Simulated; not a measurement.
## Free carriers and the phonons of BAs (F-43m)

Aim: how far do free carriers move the optical modes of BAs (F-43m)?

Method: DFT LDA, scalar-relativistic, plane waves, PAW; PAW set soft_1.

## 1. Starting point

The structure is cubic, space group F-43m (No. 216). Conventional cell: a = 4.777 Å, b = 4.777 Å, c = 4.777 Å, α = 90.00°, β = 90.00°, γ = 90.00°. Nearest to B lie 4 As at 2.07 Å. Nearest to As lie 4 B at 2.07 Å. Farther neighbours are not listed.

## 2. Relaxation

The cell and atoms are relaxed, since residual forces and stress would shift the frequencies.

The input, input.yaml:

```yaml
crystal:
  lattice:
    - [0.0, 2.3885, 2.3885]
    - [2.3885, 0.0, 2.3885]
    - [2.3885, 2.3885, 0.0]
  atoms:
    - { symbol: B, position: [0.0, 0.0, 0.0] }
    - { symbol: As, position: [0.75, 0.75, 0.75] }
kpoints:
  mp_grid: { grid: [10, 10, 10] }
hamiltonian:
  xc: lda
  pseudopotentials: { kind: paw, paw: { folder: soft_1 }, xc_functional: pbe }
scf:
  occupations: { method: gaussian, width: 0.02 }
output:
  forces: true
  stress: true
  eigenvalues: true
  write_density: true
  write_potential: true
  elf: true
  volumetric_format: npy
relax:
  adjacent_minimum: "off"
  f_tol: 0.005
  max_steps: 80
  cell: { stress_tol: 0.05 }
```

Run with:

```console
> dft run input.yaml --threads 8 --pin off --max-ram 16384MiB --backend cpu --events-out ev --progress --plain --runs-dir out
```

Numbers of over 12 decimals in the logs are rounded to 6 here.

The log of the run:

```text
Engine: dft, aarch64-unknown-linux-gnu
Pseudopotentials: kind: paw
Pseudopotential: B, paw, valence charge 3, recommended cutoff 420 eV (normal), soft_1/B.paw
Pseudopotential: As, paw, valence charge 15, recommended cutoff 420 eV (normal), soft_1/As.paw
Functional definition: SPW92
  exchange = slater_x
  correlation = pw_c
Crystal: 2 atoms, lattice volume = 27.252 Å³
Basis set: ecut = 420 eV, 531 PW (Γ)
Bands: 13, of which v1, the nominal top of the filled ones, is band 9 counted from 1 (8 counted from 0)
Symmetry: 24 space group operations
Space group: F-43m (ITA 216), of the structure as read, at distance tolerance 3.0e-5 Å
k-points: 47 of 1000 (time reversal used)
Non-local potential: B, projectors of the file, l = 0: 2, l = 1: 2, l = 2: 1
Non-local potential: As, projectors of the file, l = 0: 2, l = 1: 2, l = 2: 3, l = 3: 1
PAW form: soft (Blöchl's): semilocal exchange-correlation on the pseudo side does not see the compensation charge
PAW frozen core: B, regenerated for the run's functional, and the local potential with it (the file was generated under x = pbe(κ = 0.804, μ = 0.219515), c = pbe(β = 0.066725))
PAW frozen core: As, regenerated for the run's functional, and the local potential with it (the file was generated under x = pbe(κ = 0.804, μ = 0.219515), c = pbe(β = 0.066725))
PAW one-centre angular grid: B, 110 points (default); XC on 64 Gauss nodes
PAW one-centre angular grid: As, 590 points (default); XC on 64 Gauss nodes
Initial density: superposition of atomic densities (chi_scale 0.1, normalization cell, long waves kept (reshape's long-wave potential 0.00 eV rms))
Initial wavefunctions: pseudopotential atomic-orbital guess
Functional: x = slater, c = lda
SCF iter   1: F=—  HF=-4924.176126 eV  |F-HF|=—  |Δ(HF+E_count)|=         —  Δρ=7.48e-2  dr2=1.97e0  ethr=3.10e-3  ⟨swp⟩=5.7  Hψ=3445  notcnv=0
preconditioner: auto → none  [insulator: Δε(μ)=1.776 eV  Ē_g=12.423 eV  σ=0.020 eV  W_gap=1.00  n_scr=8 (ndim 8)  ℏωp=20.1 eV  f_vac=0.000  D(μ)=0.00/eV (n_scr^D=0)  ε∞_Penn≈3.6]
SCF iter   2: F=—  HF=-4923.572551 eV  |F-HF|=—  |Δ(HF+E_count)|=   6.04e-1  Δρ=2.49e-2  dr2=1.50e-1  ethr=3.10e-3  ⟨swp⟩=2.9  Hψ=1397  notcnv=0
SCF iter   3: F=—  HF=-4923.530083 eV  |F-HF|=—  |Δ(HF+E_count)|=   4.25e-2  Δρ=1.01e-2  dr2=1.90e-2  ethr=8.34e-4  ⟨swp⟩=2.1  Hψ=966  notcnv=0
SCF iter   4: F=—  HF=-4923.526539 eV  |F-HF|=—  |Δ(HF+E_count)|=   3.54e-3  Δρ=4.29e-3  dr2=3.90e-3  ethr=1.06e-4  ⟨swp⟩=2.7  Hψ=1172  notcnv=0
SCF iter   5: F=—  HF=-4923.525286 eV  |F-HF|=—  |Δ(HF+E_count)|=   1.25e-3  Δρ=1.03e-3  dr2=1.92e-4  ethr=2.17e-5  ⟨swp⟩=2.9  Hψ=1196  notcnv=0
SCF iter   6: F=—  HF=-4923.525253 eV  |F-HF|=—  |Δ(HF+E_count)|=   3.30e-5  Δρ=1.26e-4  dr2=2.39e-6  ethr=1.07e-6  ⟨swp⟩=2.2  Hψ=1041  notcnv=0
SCF iter   7: F=—  HF=-4923.525253 eV  |F-HF|=—  |Δ(HF+E_count)|=   1.98e-8  Δρ=6.71e-6  dr2=7.12e-9  ethr=5.56e-10  ⟨swp⟩=6.5  Hψ=3801  notcnv=0
SCF iter   8: F=-4923.525253 eV  HF=-4923.525253 eV  |F-HF|=7.28e-12  |Δ(HF+E_count)|=   1.28e-9  Δρ=3.28e-7  dr2=1.41e-11  ethr=3.96e-11  ⟨swp⟩=5.0  Hψ=2954  notcnv=0
SCF 1 converged in 8 iterations: F = -4923.525253 eV  dr2 = 1.41e-11
  greatest PAW one-centre occupation: 0.999 electrons in one spin orbital (limit 2), on the As atom at site 1 (counted from 0), in its partial waves of l = 2
relax step   1: F+E_penalty+E_count = -4923.52525330 eV  Δ(F+E_penalty+E_count) = +0.000e0 eV  max|allowed force component| = 2.342e-16 eV/Å  Δτ_max = 0.0000 Å  P = -3.962 GPa  Ω = 27.252 Å³  (8 SCF iters, accepted)
Crystal: 2 atoms, lattice volume = 26.690 Å³
Initial density: handed on by an earlier stage of this run
Initial wavefunctions: those handed on with the density
iter 1 solved again at ethr=2.43e-5 eV; its pass at ethr=3.10e-3 eV (dr2=4.38e-3 eV) is discarded
SCF iter   1: F=—  HF=-4923.536066 eV  |F-HF|=—  |Δ(HF+E_count)|=         —  Δρ=3.34e-3  dr2=4.41e-3  ethr=2.43e-5  ⟨swp⟩=1.1  Hψ=4139  notcnv=0
preconditioner: auto → none  [insulator: Δε(μ)=1.138 eV  Ē_g=12.506 eV  σ=0.020 eV  W_gap=1.00  n_scr=8 (ndim 8)  ℏωp=20.3 eV  f_vac=0.000  D(μ)=0.00/eV (n_scr^D=0)  ε∞_Penn≈3.6]
SCF iter   2: F=—  HF=-4923.534630 eV  |F-HF|=—  |Δ(HF+E_count)|=   1.44e-3  Δρ=7.97e-4  dr2=2.13e-4  ethr=2.43e-5  ⟨swp⟩=2.4  Hψ=975  notcnv=0
SCF iter   3: F=—  HF=-4923.534560 eV  |F-HF|=—  |Δ(HF+E_count)|=   7.00e-5  Δρ=2.69e-4  dr2=2.15e-5  ethr=1.18e-6  ⟨swp⟩=2.5  Hψ=924  notcnv=0
SCF iter   4: F=—  HF=-4923.534555 eV  |F-HF|=—  |Δ(HF+E_count)|=   5.18e-6  Δρ=7.99e-5  dr2=1.98e-6  ethr=1.20e-7  ⟨swp⟩=2.1  Hψ=1032  notcnv=0
SCF iter   5: F=-4923.534555 eV  HF=-4923.534555 eV  |F-HF|=2.07e-8  |Δ(HF+E_count)|=   5.17e-7  Δρ=1.75e-5  dr2=5.19e-8  ethr=1.11e-9  ⟨swp⟩=9.0  Hψ=4290  notcnv=0
SCF 2 converged in 5 iterations: F = -4923.534555 eV  dr2 = 5.19e-8
  Residual-converged pass: ⟨swp⟩=1.0  Hψ=800  notcnv=0  max |occ|·‖R‖ = 7.1e-9 eV (tolerance 1.0e-8 eV)  dr2=5.19e-8  dr2_onsite=2.27e-8  max |Δocc| = 0.0e0
relax step   2: F+E_penalty+E_count = -4923.53455472 eV  Δ(F+E_penalty+E_count) = -9.301e-3 eV  max|allowed force component| = 6.650e-17 eV/Å  Δτ_max = 0.0000 Å  P = -1.101 GPa  Ω = 26.690 Å³  energy of the carried Pulay correction = +3.259e-4 eV  (5 SCF iters, dr2 threshold 2.00e-7 eV, accepted)
Crystal: 2 atoms, lattice volume = 26.480 Å³
iter 1 solved again at ethr=3.66e-6 eV; its pass at ethr=3.10e-3 eV (dr2=6.58e-4 eV) is discarded
SCF iter   1: F=—  HF=-4923.535598 eV  |F-HF|=—  |Δ(HF+E_count)|=         —  Δρ=1.29e-3  dr2=6.54e-4  ethr=3.66e-6  ⟨swp⟩=1.4  Hψ=3810  notcnv=0
preconditioner: auto → none  [insulator: Δε(μ)=1.115 eV  Ē_g=12.570 eV  σ=0.020 eV  W_gap=1.00  n_scr=8 (ndim 8)  ℏωp=20.4 eV  f_vac=0.000  D(μ)=0.00/eV (n_scr^D=0)  ε∞_Penn≈3.6]
SCF iter   2: F=—  HF=-4923.535382 eV  |F-HF|=—  |Δ(HF+E_count)|=   2.15e-4  Δρ=3.02e-4  dr2=2.97e-5  ethr=3.63e-6  ⟨swp⟩=2.0  Hψ=948  notcnv=0
SCF iter   3: F=—  HF=-4923.535373 eV  |F-HF|=—  |Δ(HF+E_count)|=   9.03e-6  Δρ=1.05e-4  dr2=3.17e-6  ethr=1.65e-7  ⟨swp⟩=2.4  Hψ=914  notcnv=0
SCF iter   4: F=—  HF=-4923.535373 eV  |F-HF|=—  |Δ(HF+E_count)|=   6.37e-7  Δρ=3.35e-5  dr2=3.53e-7  ethr=1.76e-8  ⟨swp⟩=2.1  Hψ=1035  notcnv=0
SCF iter   5: F=-4923.535372 eV  HF=-4923.535372 eV  |F-HF|=3.07e-9  |Δ(HF+E_count)|=   9.86e-8  Δρ=7.51e-6  dr2=1.04e-8  ethr=1.11e-9  ⟨swp⟩=8.4  Hψ=4008  notcnv=0
SCF 3 converged in 5 iterations: F = -4923.535372 eV  dr2 = 1.04e-8
relax step   3: F+E_penalty+E_count = -4923.53537246 eV  Δ(F+E_penalty+E_count) = -8.177e-4 eV  max|allowed force component| = 9.541e-17 eV/Å  Δτ_max = 0.0000 Å  P = +0.050 GPa  Ω = 26.480 Å³  energy of the carried Pulay correction = +4.495e-4 eV  (5 SCF iters, dr2 threshold 2.00e-7 eV, accepted)
Initial wavefunctions: pseudopotential atomic-orbital guess (no wavefunctions were taken with the density)
iter 1 solved again at ethr=4.95e-8 eV; its pass at ethr=3.10e-3 eV (dr2=8.91e-6 eV) is discarded
SCF iter   1: F=—  HF=-4923.534962 eV  |F-HF|=—  |Δ(HF+E_count)|=         —  Δρ=5.10e-5  dr2=1.07e-7  ethr=4.95e-8  ⟨swp⟩=3.0  Hψ=5176  notcnv=0
preconditioner: auto → none  [insulator: Δε(μ)=1.105 eV  Ē_g=12.569 eV  σ=0.020 eV  W_gap=1.00  n_scr=8 (ndim 8)  ℏωp=20.4 eV  f_vac=0.000  D(μ)=0.00/eV (n_scr^D=0)  ε∞_Penn≈3.6]
SCF iter   2: F=—  HF=-4923.534962 eV  |F-HF|=—  |Δ(HF+E_count)|=   3.86e-7  Δρ=2.60e-5  dr2=3.28e-8  ethr=5.93e-10  ⟨swp⟩=2.0  Hψ=930  notcnv=0
SCF iter   3: F=—  HF=-4923.534962 eV  |F-HF|=—  |Δ(HF+E_count)|=   2.05e-8  Δρ=6.27e-6  dr2=3.74e-9  ethr=1.82e-10  ⟨swp⟩=2.6  Hψ=801  notcnv=0
SCF iter   4: F=—  HF=-4923.534962 eV  |F-HF|=—  |Δ(HF+E_count)|=  1.93e-10  Δρ=1.21e-6  dr2=1.17e-10  ethr=2.08e-11  ⟨swp⟩=2.0  Hψ=1026  notcnv=0
SCF iter   5: F=-4923.534962 eV  HF=-4923.534962 eV  |F-HF|=5.46e-12  |Δ(HF+E_count)|=  4.55e-11  Δρ=2.80e-7  dr2=3.32e-12  ethr=1.00e-12  ⟨swp⟩=5.3  Hψ=2288  notcnv=0
SCF 4 converged in 5 iterations: F = -4923.534962 eV  dr2 = 3.32e-12
relax step   4: F+E_penalty+E_count = -4923.53496194 eV  Δ(F+E_penalty+E_count) = +4.105e-4 eV  max|allowed force component| = 5.060e-17 eV/Å  Δτ_max = 0.0000 Å  P = +0.030 GPa  Ω = 26.480 Å³  stress off target by 3.05e-2 GPa  SCF on the basis re-selected at this cell (its energy is not comparable with the rows above)  (5 SCF iters)
basis re-selected at this cell: Δ(F+E_penalty+E_count) = +4.105e-4 eV, ΔP = -0.019 GPa vs the last step (what re-selecting the basis moved, of the pressure what is left beyond the Pulay correction that the steps carried, after the strain that the cell walked since its last selection, with what the two solves' SCF thresholds leave and, on support functions, any second-order correction that the steps lacked; it is no m [...]
SCF converged after 5 iterations
Free energy (F): -4923.534962 eV
Harris-Foulkes:  -4923.534962 eV  (|F-HF|=5.46e-12)
Internal energy: -4923.534962 eV  (E = F + TS)
E sigma→0 (E₀):  -4923.534962 eV
Fermi energy:    11.416130 eV
--- Per-component energies (eV) ---
  E_band       = -217.307684
  E_kinetic    = 148.596173
  E_local      = -1936.323067  (includes V_loc(G=0)·N_el)
  E_nonlocal   = -380.006015
  E_hartree    = 1093.291991
  E_xc         = -103.486033
  E_vxc        = -113.376946  (∫ρ·V_xc dr)
  E_paw        = -2005.330855  (= ΣΔE_a)
  E_vpaw       = -122.781747  (= ΣTr[D̂ρ^β])
  E_aug_tail   = -0.000004  (compensation charges beyond the density's cutoff)
  E_ewald      = -1742.398216
  E_core_change = 2.121063  (= ΣΔE_core)
  E_smearing   = -0.000000  (= −TS)
  E_closure    = 0.000000  (closes the sum)
  Σ components = -4923.534962   (vs F -4923.534962, Δ=0.00e0)
--- Forces (eV/Å), atoms counted from 1 ---
  atom   1  B     -0.00000000     0.00000000     0.00000000
  atom   2  As     0.00000000     0.00000000     0.00000000
  max |Σ_I F_I| component: 1.27e-16 eV/Å
--- Stress (GPa, compression-positive) ---
        0.030480       0.000000       0.000000
        0.000000       0.030480       0.000000
        0.000000       0.000000       0.030480
  P = ⅓ Tr σ = 0.0305 GPa (0.305 kbar)
--- Band table (eV; the first three rows and the last of 47) ---
  k-point 0: bands = [... 5 lower, -4.7887, 10.8638, 10.8638, 10.8638, 14.1535, 14.1535, 14.1535, 15.8767]
  k-point 1: bands = [... 5 lower, -4.6210, 9.4565, 10.5528, 10.5528, 14.3424, 14.5618, 14.5618, 16.6913]
  k-point 2: bands = [... 5 lower, -4.1257, 7.0528, 9.9637, 9.9637, 14.1777, 15.2925, 15.2925, 18.2135]
  k-point 46: bands = [... 5 lower, -0.3715, 2.7436, 5.3306, 5.5883, 15.3778, 15.7239, 18.8422, 18.8445]
--- Relaxed structure (3 steps of the walk, 3 accepted, 1 SCFs on fresh bases) ---
  F+E_penalty+E_count = -4923.53496194 eV   max|allowed force component| = 5.060e-17 eV/Å   (the final SCF, on the basis selected at the relaxed cell)
  cell:  # Å, volume = 26.4799 Å³
    - [0, 2.365713, 2.365713]
    - [2.365713, 0, 2.365713]
    - [2.365713, 2.365713, 0]
  atoms:
    - { symbol: B, position: [0, 0, 0] }
    - { symbol: As, position: [0.750000, 0.750000, 0.750000] }
```

It took 2.9 s on 8 threads of Arm Neoverse N1, shared host; peak memory 0.35 GiB.

Relaxation path:

```
step  energy less that of the first step (eV)  largest force component (eV/Å)  pressure (GPa)  volume (Å³)
   1                                   0.0000                          0.0000           -3.96        27.25
   2                                  -0.0093                          0.0000           -1.10        26.69
   3                                  -0.0101                          0.0000            0.05        26.48
  4*                                  -0.0097                          0.0000            0.03        26.48
```

Relaxation steps marked * repeat the geometry before them on a plane-wave basis chosen anew for their cell, so energy and pressure can jump there.

Forces are held to the 24 operations that the run works with; a distortion that breaks them can't arise in this run.

```
conventional cell, symmetrised  before  after  change
                         a (Å)   4.777  4.731  -1.0 %
                         b (Å)   4.777  4.731  -1.0 %
                         c (Å)   4.777  4.731  -1.0 %
              volume (Å³/atom)   13.63  13.24  -2.8 %
```

Final coordinates:

```xyz
2
Lattice="0.0000 2.3657 2.3657 2.3657 0.0000 2.3657 2.3657 2.3657 0.0000" Properties=species:S:1:pos:R:3 pbc="T T T"
B     0.0000    0.0000    0.0000
As    3.5486    3.5486    3.5486
```

This step gave:

```yaml
pressure: 0.03048 GPa
gap_on_the_k_mesh: 1.105 eV
volume_per_atom: 13.24 Å³
```

Valence density in the ac plane of a cell with a along [110], b along [-110] and c along [001] of the cube at fractional y = 0.000, with atoms of B and As within 0.2 Å of it. It is the smooth field of the valence electrons, not physical close to the nuclei.

Ten steps, logarithmic in the rise over the least value, from '_' (0 e/Å³) to '@' (36 e/Å³), each cell a mean:
```
::....________..::::::....______....::
....____________........__________....
..________________....______________..
______________________________________
______________________________________
______________________________________
________....______________......______
____..::----....________..::--::..____
____..==####==..______..::**%%**::..__
__..::**@@@@**::..__....--%%@@%%--....
....::==####==::......::--**%%**--::..
::::::::----::::::::::::::::--::::::::
..::::........::::..::::..........::::
```
Columns run along a (6.7 Å), rows up along c (4.7 Å), edges of the conventional cell, whose origin can differ from the input's. Atoms in or near the plane, at fractional coordinates: B at (0.50, 0.00), B at (0.00, 0.00), As at (0.75, 0.25), As at (0.25, 0.25).

Electrostatic potential energy in the ac plane of a cell with a along [110], b along [-110] and c along [001] of the cube at fractional y = 0.000, with atoms of B and As within 0.2 Å of it. With pseudopotentials it is smooth inside the atoms' cores, unlike the true potential.

Values in eV, 7 rows by 16 columns, each cell a mean:
```
-21  -5  10  13  13  12   3 -17 -21  -5  10  13  13  12   3 -17
 10  12  13  14  14  14  12  10  10  12  13  14  14  14  12  10
 13  13  13  13  13  13  13  13  13  13  13  13  13  13  13  13
 13  12   9   5   4   7  12  13  13  12   9   5   4   7  12  13
 12   8  -5   6  11  -3   3  11  12   8  -5   6  11  -3   3  11
  6   5  -5  14  18   1   0   6   6   5  -5  14  18   1   0   6
-28 -11   3   0  -1   2  -2 -25 -28 -11   3   0  -1   2  -2 -25
```
Columns run along a (6.7 Å; values clipped at the 3rd and 97th percentile), rows up along c (4.7 Å), edges of the conventional cell, whose origin can differ from the input's. Atoms in or near the plane, at fractional coordinates: B at (0.50, 0.00), B at (0.00, 0.00), As at (0.75, 0.25), As at (0.25, 0.25).

ELF in the ac plane of a cell with a along [110], b along [-110] and c along [001] of the cube at fractional y = 0.000, with atoms of B and As within 0.2 Å of it. It is the smooth field of the valence electrons, not physical close to the nuclei.

Ten even steps from '0' (0.02) to '9' (0.87), each cell a mean:
```
1354334531255323552
5541002455553101355
6420000246531000135
3200000123210000012
0000000000000000000
0001221000001222100
0024554200013555310
0145555410035656530
2454224541255323552
4674004764576102675
6996226996897424897
4898668984699757996
0488668840178767871
```
Columns run along a (6.7 Å), rows up along c (4.7 Å), edges of the conventional cell, whose origin can differ from the input's. Atoms in or near the plane, at fractional coordinates: B at (0.50, 0.00), B at (0.00, 0.00), As at (0.75, 0.25), As at (0.25, 0.25).

In this step the volume went from 13.63 to 13.24 Å³/atom.

## 3. Tight relaxation

Phonons need small forces and stress, so the relaxation is finished with tight tolerances on 12×12×12 k points.

The input, input.yaml:

```yaml
crystal:
  lattice:
    - [0.0, 2.3657126961, 2.3657126961]
    - [2.3657126961, 0.0, 2.3657126961]
    - [2.3657126961, 2.3657126961, 0.0]
  atoms:
    - { symbol: B, position: [0.0, 0.0, 0.0] }
    - { symbol: As, position: [0.75, 0.75, 0.75] }
kpoints:
  mp_grid: { grid: [12, 12, 12] }
hamiltonian:
  xc: lda
  pseudopotentials: { kind: paw, paw: { folder: soft_1 }, xc_functional: pbe }
scf:
  occupations: { method: fixed }
output:
  forces: true
  stress: true
  eigenvalues: true
relax:
  adjacent_minimum: "off"
  f_tol: 0.001
  max_steps: 60
  cell: { stress_tol: 0.01 }
```

The log of the run:

```text
[...]
Crystal: 2 atoms, lattice volume = 26.480 Å³
Basis set: ecut = 420 eV, 531 PW (Γ)
Bands: 13, of which v1, the nominal top of the filled ones, is band 9 counted from 1 (8 counted from 0)
Symmetry: 24 space group operations
[...]
k-points: 72 of 1728 (time reversal used)
[...]
k-point 71: bands = [... 5 lower, -0.3559, 2.8085, 5.1897, 5.4934, 16.0706, 16.8735, 17.6338, 18.0903]
--- Relaxed structure (2 steps of the walk, 2 accepted, 1 SCFs on fresh bases) ---
[...]
cell:  # Å, volume = 26.4839 Å³
    - [0, 2.365831, 2.365831]
    - [2.365831, 0, 2.365831]
    - [2.365831, 2.365831, 0]
  atoms:
    - { symbol: B, position: [0, 0, 0] }
    - { symbol: As, position: [0.75, 0.75, 0.75] }
[key lines of the parts left out:]
SCF converged after 5 iterations
Free energy (F): -4923.535284 eV
Fermi energy:    10.861210 eV
P = ⅓ Tr σ = 0.0091 GPa (0.091 kbar)
```

Wall time 2.5 s (8 threads); peak memory 0.35 GiB.

Little changed from the start: no atom moved by 0.005 Å and no cell edge by 0.1 %.

Numbers from this step:

| Quantity | Value |
| --- | --- |
| pressure | 0.009107 GPa |
| gap on the k-mesh | 1.111 eV |

The forces vanish by symmetry and the pressure is 0.009 GPa, within the tolerances set. The cell now holds 13.24 Å³/atom.

## 4. Ground state of a member: no carriers

The cell of the neutral crystal is kept with no carriers. The bands are sampled on 36×36×36 points with Fermi-Dirac filling of 0.03 eV.

input.yaml, the sections that differ from step 3:

```yaml
crystal:
  lattice:
    - [0.0, 2.3658309556, 2.3658309556]
    - [2.3658309556, 0.0, 2.3658309556]
    - [2.3658309556, 2.3658309556, 0.0]
  atoms:
    - { symbol: B, position: [0.0, 0.0, 0.0] }
    - { symbol: As, position: [0.75, 0.75, 0.75] }
kpoints:
  mp_grid: { grid: [36, 36, 36] }
scf:
  occupations: { method: fermi_dirac, width: 0.03 }
# hamiltonian, output: as in step 3
# relax: removed
```

The log of the run:

```text
[...]
Crystal: 2 atoms, lattice volume = 26.484 Å³
Basis set: ecut = 420 eV, 531 PW (Γ)
Bands: 13, of which v1, the nominal top of the filled ones, is band 9 counted from 1 (8 counted from 0)
Symmetry: 24 space group operations
[...]
k-points: 1240 of 46656 (time reversal used)
[...]
SCF iter   1: F=—  HF=-4924.241090 eV  |F-HF|=—  |Δ(HF+E_count)|=         —  Δρ=7.88e-2  dr2=2.11e0  ethr=3.10e-3  ⟨swp⟩=5.8  Hψ=92412  notcnv=0
[...]
SCF iter   8: F=-4923.535350 eV  HF=-4923.535350 eV  |F-HF|=1.09e-11  |Δ(HF+E_count)|=   1.03e-9  Δρ=3.12e-7  dr2=1.02e-11  ethr=2.41e-11  ⟨swp⟩=1.0  Hψ=48643  notcnv=0
SCF 1 converged in 8 iterations: F = -4923.535350 eV  dr2 = 1.02e-11
[...]
SCF converged after 8 iterations
Free energy (F): -4923.535350 eV
[...]
Internal energy: -4923.535350 eV  (E = F + TS)
E sigma→0 (E₀):  -4923.535350 eV
Fermi energy:    11.410076 eV
[...]
--- Stress (GPa, compression-positive) ---
        0.009419      -0.000000      -0.000000
        0.000000       0.009419       0.000000
       -0.000000       0.000000       0.009419
  P = ⅓ Tr σ = 0.0094 GPa (0.094 kbar)
--- Band table (eV; the first three rows and the last of 1240) ---
  k-point 0: bands = [... 5 lower, -4.7899, 10.8612, 10.8612, 10.8612, 14.1508, 14.1508, 14.1508, 15.8721]
  k-point 1: bands = [... 5 lower, -4.7769, 10.7205, 10.8334, 10.8334, 14.1869, 14.1869, 14.1925, 15.9390]
  k-point 2: bands = [... 5 lower, -4.7380, 10.3435, 10.7546, 10.7546, 14.2738, 14.2901, 14.2901, 16.1393]
  k-point 1239: bands = [... 5 lower, -0.3560, 2.8085, 5.1896, 5.4934, 16.0706, 16.8735, 17.6338, 18.0903]
```

Elapsed: 11 s, on 8 threads; peak memory 0.81 GiB; 79 s of CPU time.

Reading the cycles: dr2 is the Hartree energy of the density residual (eV), the measure of convergence; HF is the Harris–Foulkes estimate of the energy, which meets the free energy F at convergence.

The forces vanish by symmetry.

(Continued in part 2 of 2.)

[Logs are printed without paths, hosts, clocks, repeated set-up lines and the standing remarks that a program may print on its own settings, such as how far it seeks lower states.]

[Hosts, paths, dates, database ids (printed as entryN), source tags and the programs' standing remarks are cut or masked in the printed files.]
